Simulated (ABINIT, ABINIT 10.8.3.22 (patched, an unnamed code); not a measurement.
# LiH (Fm-3m): G0W0 on several meshes in ABINIT

Aim: the GW shift of LiH (Fm-3m) against the k mesh.

Method: PBE and many-body steps on it, plane waves, in ABINIT 10.8.3.22 (patched build).

The database entry behind the starting cell differs from later determinations by our own check (the deuteride, about 0.2 % short), so it need not match the best structure at ambient conditions.

### 1. Set-up

Symmetry: Fm-3m, No. 225, cubic system. Conventional cell: a = 4.074 Å, b = 4.074 Å, c = 4.074 Å, α = 90.00°, β = 90.00°, γ = 90.00°. Li has 6 H at 2.04 Å nearest. H has 6 Li at 2.04 Å nearest. Farther neighbours are not listed.

The cell and positions come from the Crystallography Open Database and are kept as given unless a step says otherwise.

### 2. Empty states on the mesh, 6×6×6 mesh, 120 bands

This step: ABINIT 10.8.3.22 (patched build); DFT, PBE, plane waves, norm-conserving pseudopotentials.

The sums over transitions need many empty states on a uniform mesh; this step solves for them.

File run.abi:

```
acell 3*1.0 Angstrom
rprim 
  0.000000000000 2.036750000000 2.036750000000
  2.036750000000 -0.000000000000 2.036750000000
  2.036750000000 2.036750000000 -0.000000000000
ntypat 2
znucl 3 1
natom 2
typat 1 2
xred 
  0.000000000000 0.000000000000 0.000000000000
  0.500000000000 0.500000000000 0.500000000000
pp_dirpath "pseudos"
pseudos "Li.upf, H.upf"
ecut 33
ngkpt 6 6 6
nshiftk 1
shiftk 0 0 0
kptopt 1
chksymbreak 0
iscf -2
irdden 1
istwfk *1
nband 120
nbdbuf 10
tolwfr 1e-09
nstep 60
prtvol 0
indata_prefix "in"
outdata_prefix "out"
tmpdata_prefix "tmp"
```

Run with:

```console
> abinit run.abi > log
```

Numbers of over 12 decimals in the logs are rounded to 6 here.

What it wrote:

```text
.Version 10.8.3.22 of ABINIT. v10.8.2 released Aug 2026.

 Symmetries : space group Fm -3 m (#225); Bravais cF (face-center cubic)
[... echo of the input left out ...]
== DATASET  1 ==================================================================
-   mpi_nproc: 1, omp_nthreads: -1 (-1 if OMP is not activated)

--- !DatasetInfo
iteration_state: {dtset: 1, }
dimensions: {natom: 2, nkpt: 16, mband: 120, nsppol: 1, nspinor: 1, nspden: 1, mpw: 1056, }
cutoff_energies: {ecut:  33.0, pawecutdg:  -1.0, }
[...]
6.41402    6.41402    6.41402    6.42799    6.42799    6.44372    6.44372    6.44372
   6.45425    7.31056    7.52815    7.52833    7.53046    7.62600    7.62881    7.65710
 prteigrs : prtvol=0 or 1, do not print more k-points.

== END DATASET(S) ==============================================================
================================================================================

 -outvars: echo values of variables after computation  --------
            nband         120
             nkpt          16
          spgroup         225
 [... the other variables as echoed above ...]

 Calculation completed.
```

The job ended after 38 s (1 MPI rank of Arm Neoverse V1, shared host; peak memory 0.08 GiB).

This step gave:

```yaml
gap: 3.022 eV
k_of_the_valence_top: 0.5, 0.5, 0
k_of_the_conduction_bottom: 0.5, 0.5, 0
least_direct_gap: 3.022 eV
k_points_computed: 16
lowest_point_of_the_top_converged_band_above_the_valence_top: 175.6906 eV
```

On this mesh the gap is 3.022 eV.

The density comes from a self-consistent run that is not shown.

### 3. Screening, 6×6×6 mesh, 46 bands, screening to 141.5 eV

The RPA dielectric matrix is built and inverted for each q.

This step: RPA screening on PBE, plane waves, norm-conserving pseudopotentials.

Edit run.abi of step 2 so:

```diff
@@ -20,10 +20,11 @@
 chksymbreak 0
-iscf -2
-irdden 1
 istwfk *1
-nband 120
-nbdbuf 10
-tolwfr 1e-09
-nstep 60
-prtvol 0
+occopt 1
+irdwfk 1
+optdriver 3
+nband 46
+ecuteps 5.2
+inclvkb 2
+awtr 1
+symchi 1
 indata_prefix "in"
```

Run with:

```console
> abinit run.abi > log
```

What it wrote:

```text
.Version 10.8.3.22 of ABINIT. v10.8.2 released Aug 2026.

 Symmetries : space group Fm -3 m (#225); Bravais cF (face-center cubic)
[... echo of the input left out ...]
== DATASET  1 ==================================================================
-   mpi_nproc: 1, omp_nthreads: -1 (-1 if OMP is not activated)

--- !DatasetInfo
iteration_state: {dtset: 1, }
dimensions: {natom: 2, nkpt: 16, mband: 46, nsppol: 1, nspinor: 1, nspden: 1, mpw: 1056, }
cutoff_energies: {ecut:  33.0, pawecutdg:  -1.0, }
electrons: {nelect:   4.00000000E+00, charge:   0.00000000E+00, occopt:   1.00000000E+00, tsmear:   1.00000000E-02, }

 SCREENING: Calculation of the susceptibility and dielectric matrices

 Based on a program developped by R.W. Godby, V. Olevano, G. Onida, and L. Reining.
 Incorporated in ABINIT by V. Olevano, G.-M. Rignanese, and M. Torrent.
.Using double precision arithmetic ; gwpc =  8

[... cell and pseudopotentials left out ...]
--------------------------------------------------------------------------------

 ==== K-mesh for the wavefunctions ====
 Number of points in the irreducible wedge :    16
[... list of points left out ...]
 Together with 48 symmetry operations and time-reversal symmetry
 yields   216 points in the full Brillouin Zone.

 ==== Q-mesh for the screening function ====
 Number of points in the irreducible wedge :    16
[... list of points left out ...]
 Together with 48 symmetry operations and time-reversal symmetry
 yields   216 points in the full Brillouin Zone.

 setmesh: FFT mesh size selected  =    20x   20x   20
          total number of points  =         8000

 vcoul_init : cutoff-mode = AUXILIARY_FUNCTION
 q-points for optical limit:   1
     1)      0.000010    0.000020    0.000030

- screening: taking advantage of time-reversal symmetry
- Maximum band index for partially occupied states nbvw = 2
- Remaining bands to be divided among processors   nbcw = 44
- Number of bands treated by each node ~44

 Number of electrons calculated from density =    4.0000; Expected =    4.0000
 average of density, n =  0.035077
 r_s =    1.8951
 omega_plasma =   18.0662 [eV]

 calculating chi0 at frequencies [eV] :
  1    0.000000E+00    0.000000E+00
  2    0.000000E+00    1.806615E+01

--------------------------------------------------------------------------------
  q-point number  1        q = ( 0.000000, 0.000000, 0.000000) [r.l.u.]
--------------------------------------------------------------------------------
[... chi0 elements left out ...]
 For q-point:  0.000010 0.000020 0.000030
  dielectric constant =   4.1837
  dielectric constant without local fields =   4.5871

  Average fulfillment of the sum rule on Im[epsilon] for q-point    1 :     80.79  [%]
[... wings left out ...]
  q-point number  2        q = ( 0.166667, 0.000000, 0.000000) [r.l.u.]
--------------------------------------------------------------------------------
[... chi0 elements left out ...]
  Average fulfillment of the sum rule on Im[epsilon] for q-point    2 :     92.13  [%]

 [... 14 further q-points ...]
```

Wall time 14 s (1 MPI rank); peak memory 0.16 GiB.

This step gave:

```
ε∞ with local fields, on this mesh, along the program's q direction : 4.184
the same without local fields                                       : 4.587
plasma frequency                                                    : 18.07 eV
plane waves in the screening matrix                                 : 59
```

Local fields lower ε∞ by 9 %.

### 4. 6×6×6

The self-energy is evaluated for the states that the input lists, and the levels follow from it, in one-shot runs by the linearised quasiparticle equation.

This step: G0W0 on PBE, plane waves, norm-conserving pseudopotentials.

Edit run.abi of step 3 so:

```diff
@@ -23,8 +23,17 @@
 irdwfk 1
-optdriver 3
+optdriver 4
 nband 46
+gwcalctyp 0
+ecutsigx 33
+symsigma 1
+nkptgw 2
+kptgw 
+  0.5000000000 0.5000000000 0.0000000000
+  0.0000000000 0.0000000000 0.0000000000
+bdgw 
+  1 5
+  1 6
 ecuteps 5.2
-inclvkb 2
-awtr 1
-symchi 1
+irdscr 1
+ppmodel 1
 indata_prefix "in"
```

Run with:

```console
> abinit run.abi > log
```

What it wrote:

```text
.Version 10.8.3.22 of ABINIT. v10.8.2 released Aug 2026.

 Symmetries : space group Fm -3 m (#225); Bravais cF (face-center cubic)
[... echo of the input left out ...]
== DATASET  1 ==================================================================
-   mpi_nproc: 1, omp_nthreads: -1 (-1 if OMP is not activated)

--- !DatasetInfo
iteration_state: {dtset: 1, }
dimensions: {natom: 2, nkpt: 16, mband: 46, nsppol: 1, nspinor: 1, nspden: 1, mpw: 1056, }
cutoff_energies: {ecut:  33.0, pawecutdg:  -1.0, }
electrons: {nelect:   4.00000000E+00, charge:   0.00000000E+00, occopt:   1.00000000E+00, tsmear:   1.00000000E-02, }

 SIGMA: Calculation of the GW corrections

 Based on a program developped by R.W. Godby, V. Olevano, G. Onida, and L. Reining.
 Incorporated in ABINIT by V. Olevano, G.-M. Rignanese, and M. Torrent.
.Using double precision arithmetic ; gwpc =  8

[... cell and pseudopotentials left out ...]
--------------------------------------------------------------------------------

 ==== K-mesh for the wavefunctions ====
 Number of points in the irreducible wedge :    16
[... list of points left out ...]
 Together with 48 symmetry operations and time-reversal symmetry
 yields   216 points in the full Brillouin Zone.

 ==== Q-mesh for screening function ====
 Number of points in the irreducible wedge :    16
[... list of points left out ...]
 Together with 48 symmetry operations and time-reversal symmetry
 yields   216 points in the full Brillouin Zone.

 vcoul_init : cutoff-mode = AUXILIARY_FUNCTION
 q-points for optical limit:   1
     1)      0.000010    0.000020    0.000030
 setmesh: FFT mesh size selected  =    30x   30x   30
          total number of points  =        27000

 Number of electrons calculated from density =    4.0000; Expected =    4.0000
 average of density, n =  0.035077
 r_s =    1.8951
 omega_plasma =   18.0662 [eV]

 === KS Band Gaps ===
  >>>> For spin  1
   Minimum direct gap =   3.0221 [eV], located at k-point      :   0.5000  0.5000  0.0000
   Fundamental gap    =   3.0221 [eV], Top of valence bands at :   0.5000  0.5000  0.0000
                                       Bottom of conduction at :   0.5000  0.5000  0.0000
 SIGMA fundamental parameters:
 PLASMON POLE MODEL  1
 number of plane-waves for SigmaX                 1037
 number of plane-waves for SigmaC and W             59
 number of plane-waves for wavefunctions          1037
 number of bands                                    46
 number of independent spin polarizations            1
 number of spinorial components                      1
 number of k-points in IBZ                          16
 number of q-points in IBZ                          16
 number of symmetry operations                      48
 number of k-points in BZ                          216
 number of q-points in BZ                          216
 number of frequencies for dSigma/dE                 9
 frequency step for dSigma/dE [eV]                0.25
 number of omega for Sigma on real axis              0
 max omega for Sigma on real axis  [eV]           0.00
 zcut for avoiding poles [eV]                     0.10

 EPSILON^-1 parameters (SCR file):
 dimension of the eps^-1 matrix on file             59
 dimension of the eps^-1 matrix used                59
 number of plane-waves for wavefunctions          1037
 number of bands                                    46
 number of q-points in IBZ                          16
 number of frequencies                               2
 number of real frequencies                          1
 number of imag frequencies                          1

 matrix elements of self-energy operator (all in [eV])

 Perturbative Calculation

--- !SelfEnergy_ee
iteration_state: {dtset: 1, }
kpoint     : [   0.500,    0.500,    0.000, ]
spin       : 1
KS_gap     :    3.022
QP_gap     :    4.848
Delta_QP_KS:    1.826
data: !SigmaeeData |
     Band     E0 <VxcDFT>   SigX SigC(E0)      Z dSigC/dE  Sig(E)    E-E0       E
        1 -44.599 -25.708 -39.768   5.171   0.786  -0.272 -32.698  -6.990 -51.588
        2  -0.348 -11.307 -14.604   1.635   0.771  -0.296 -12.589  -1.282  -1.630
        3   2.674  -7.646  -3.654  -3.320   0.810  -0.235  -7.102   0.545   3.219
        4  10.239  -8.235  -2.665  -4.483   0.778  -0.285  -7.389   0.846  11.085
        5  10.239  -8.235  -2.665  -4.483   0.778  -0.285  -7.389   0.846  11.085

--- !SelfEnergy_ee
iteration_state: {dtset: 1, }
kpoint     : [   0.000,    0.000,    0.000, ]
spin       : 1
KS_gap     :   20.729
QP_gap     :   22.942
Delta_QP_KS:    2.213
data: !SigmaeeData |
     Band     E0 <VxcDFT>   SigX SigC(E0)      Z dSigC/dE  Sig(E)    E-E0       E
        1 -44.649 -25.626 -39.706   5.175   0.778  -0.285 -32.558  -6.933 -51.582
        2  -5.602  -9.916 -15.613   3.467   0.713  -0.403 -11.505  -1.589  -7.191
        3  15.128 -11.719  -4.658  -6.119   0.663  -0.509 -11.095   0.624  15.752
        4  17.057  -8.963  -2.437  -5.381   0.699  -0.431  -8.163   0.800  17.857
        5  17.057  -8.963  -2.437  -5.381   0.699  -0.431  -8.163   0.800  17.857
        6  17.057  -8.963  -2.437  -5.381   0.699  -0.431  -8.163   0.800  17.857

== END DATASET(S) ==============================================================
================================================================================

 -outvars: echo values of variables after computation  --------
           etotal      0.0000000000E+00
            nband          46
             nkpt          16
          spgroup         225
 [... the other variables as echoed above ...]

 Calculation completed.
```

Elapsed: 4.2 s, on 1 MPI rank; peak memory 0.17 GiB.

This step gave:

| Property | Result |
| --- | --- |
| G0W0 gap on the points computed | 4.849 eV |
| starting gap on the mesh | 3.022 eV |
| k of the valence top | 0.5, 0.5, 0 |
| k of the conduction bottom | 0.5, 0.5, 0 |
| Z at the valence top | 0.771 |
| Z at the conduction bottom | 0.81 |
| least direct G0W0 gap on the computed points | 4.849 eV |

The gap on the mesh goes from 3.02 eV to 4.85 eV, a correction of +1.83 eV.

### 5. Empty states on the mesh, 4×4×4 mesh, 50 bands

This step: DFT, PBE, plane waves, norm-conserving pseudopotentials.

Edit run.abi of step 4 so:

```diff
@@ -15,3 +15,3 @@
 ecut 33
-ngkpt 6 6 6
+ngkpt 4 4 4
 nshiftk 1
@@ -20,20 +20,10 @@
 chksymbreak 0
+iscf -2
+irdden 1
 istwfk *1
-occopt 1
-irdwfk 1
-optdriver 4
-nband 46
-gwcalctyp 0
-ecutsigx 33
-symsigma 1
-nkptgw 2
-kptgw 
-  0.5000000000 0.5000000000 0.0000000000
-  0.0000000000 0.0000000000 0.0000000000
-bdgw 
-  1 5
-  1 6
-ecuteps 5.2
-irdscr 1
-ppmodel 1
+nband 50
+nbdbuf 4
+tolwfr 1e-09
+nstep 60
+prtvol 0
 indata_prefix "in"
```

Run with:

```console
> abinit run.abi > log
```

What it wrote:

```text
.Version 10.8.3.22 of ABINIT. v10.8.2 released Aug 2026.

 Symmetries : space group Fm -3 m (#225); Bravais cF (face-center cubic)
[... echo of the input left out ...]
== DATASET  1 ==================================================================
-   mpi_nproc: 1, omp_nthreads: -1 (-1 if OMP is not activated)

--- !DatasetInfo
iteration_state: {dtset: 1, }
dimensions: {natom: 2, nkpt: 8, mband: 50, nsppol: 1, nspinor: 1, nspden: 1, mpw: 1056, }
cutoff_energies: {ecut:  33.0, pawecutdg:  -1.0, }
[...]
3.23844    3.34822    3.34822    3.34822    3.40550    3.40550    3.40550    3.42833
   3.42833    3.42833    3.44462    3.44462    3.44462    3.46365    3.49435    3.49435
   3.49896    3.50257
 prteigrs : prtvol=0 or 1, do not print more k-points.

== END DATASET(S) ==============================================================
================================================================================

 -outvars: echo values of variables after computation  --------
            nband          50
             nkpt           8
          spgroup         225
 [... the other variables as echoed above ...]

 Calculation completed.
```

The job ended after 7.2 s (1 MPI rank; peak memory 0.06 GiB).

This step gave:

| Item | Value |
| --- | --- |
| gap | 3.022 eV |
| k of the valence top | 0.5, 0.5, 0 |
| k of the conduction bottom | 0.5, 0.5, 0 |
| least direct gap | 3.022 eV |
| k points computed | 8 |
| lowest point of the top converged band, above the valence top | 94.5988 eV |

On this mesh the gap is 3.022 eV.

### 6. Screening, 4×4×4 mesh, 46 bands, screening to 141.5 eV

This step: RPA screening on PBE, plane waves, norm-conserving pseudopotentials.

Edit run.abi of step 5 so:

```diff
@@ -20,10 +20,11 @@
 chksymbreak 0
-iscf -2
-irdden 1
 istwfk *1
-nband 50
-nbdbuf 4
-tolwfr 1e-09
-nstep 60
-prtvol 0
+occopt 1
+irdwfk 1
+optdriver 3
+nband 46
+ecuteps 5.2
+inclvkb 2
+awtr 1
+symchi 1
 indata_prefix "in"
```

Run with:

```console
> abinit run.abi > log
```

What it wrote:

```text
.Version 10.8.3.22 of ABINIT. v10.8.2 released Aug 2026.

 Symmetries : space group Fm -3 m (#225); Bravais cF (face-center cubic)
[... echo of the input left out ...]
== DATASET  1 ==================================================================
-   mpi_nproc: 1, omp_nthreads: -1 (-1 if OMP is not activated)

--- !DatasetInfo
iteration_state: {dtset: 1, }
dimensions: {natom: 2, nkpt: 8, mband: 46, nsppol: 1, nspinor: 1, nspden: 1, mpw: 1056, }
cutoff_energies: {ecut:  33.0, pawecutdg:  -1.0, }
electrons: {nelect:   4.00000000E+00, charge:   0.00000000E+00, occopt:   1.00000000E+00, tsmear:   1.00000000E-02, }

 SCREENING: Calculation of the susceptibility and dielectric matrices

 Based on a program developped by R.W. Godby, V. Olevano, G. Onida, and L. Reining.
 Incorporated in ABINIT by V. Olevano, G.-M. Rignanese, and M. Torrent.
.Using double precision arithmetic ; gwpc =  8

[... cell and pseudopotentials left out ...]
--------------------------------------------------------------------------------

 ==== K-mesh for the wavefunctions ====
 Number of points in the irreducible wedge :     8
[... list of points left out ...]
 Together with 48 symmetry operations and time-reversal symmetry
 yields    64 points in the full Brillouin Zone.

 ==== Q-mesh for the screening function ====
 Number of points in the irreducible wedge :     8
[... list of points left out ...]
 Together with 48 symmetry operations and time-reversal symmetry
 yields    64 points in the full Brillouin Zone.

 setmesh: FFT mesh size selected  =    20x   20x   20
          total number of points  =         8000

 vcoul_init : cutoff-mode = AUXILIARY_FUNCTION
 q-points for optical limit:   1
     1)      0.000010    0.000020    0.000030

- screening: taking advantage of time-reversal symmetry
- Maximum band index for partially occupied states nbvw = 2
- Remaining bands to be divided among processors   nbcw = 44
- Number of bands treated by each node ~44

 Number of electrons calculated from density =    4.0000; Expected =    4.0000
 average of density, n =  0.035077
 r_s =    1.8951
 omega_plasma =   18.0662 [eV]

 calculating chi0 at frequencies [eV] :
  1    0.000000E+00    0.000000E+00
  2    0.000000E+00    1.806615E+01

--------------------------------------------------------------------------------
  q-point number  1        q = ( 0.000000, 0.000000, 0.000000) [r.l.u.]
--------------------------------------------------------------------------------
[... chi0 elements left out ...]
 For q-point:  0.000010 0.000020 0.000030
  dielectric constant =   5.0953
  dielectric constant without local fields =   5.5692

  Average fulfillment of the sum rule on Im[epsilon] for q-point    1 :     80.54  [%]
[... wings left out ...]
  q-point number  2        q = ( 0.250000, 0.000000, 0.000000) [r.l.u.]
--------------------------------------------------------------------------------
[... chi0 elements left out ...]
  Average fulfillment of the sum rule on Im[epsilon] for q-point    2 :     90.56  [%]

 [... 6 further q-points ...]
```

It took 2.9 s on 1 MPI rank; peak memory 0.1 GiB.

Numbers from this step:

- ε∞ with local fields, on this mesh, along the program's q direction: 5.095
- the same without local fields: 5.569
- plasma frequency: 18.07 eV
- plane waves in the screening matrix: 59

(Continued in part 2 of 2.)

[Paths, hosts, dates, memory and timing lines, banners, echoed tables and standing remarks are left out of the program output.]

[Logs are printed without paths, hosts, clocks, repeated set-up lines and the standing remarks that a program may print on its own settings, such as how far it seeks lower states.]

[Runs of the session that timed out or met a known fault of the program may be left out.]

[Hosts, paths, dates, database ids (printed as entryN), source tags and the programs' standing remarks are cut or masked in the printed files.]

[G0W0 gaps are taken among the corrected bands and points alone; a level outside them can change the order at an edge.]

[Where the unnamed code stands beside ABINIT at settings called matched, ABINIT's density can come from a denser mesh and the files from another edition; pairs whose starting gaps differed by over 0.03 eV were left out, so agreement reads better than it is.]
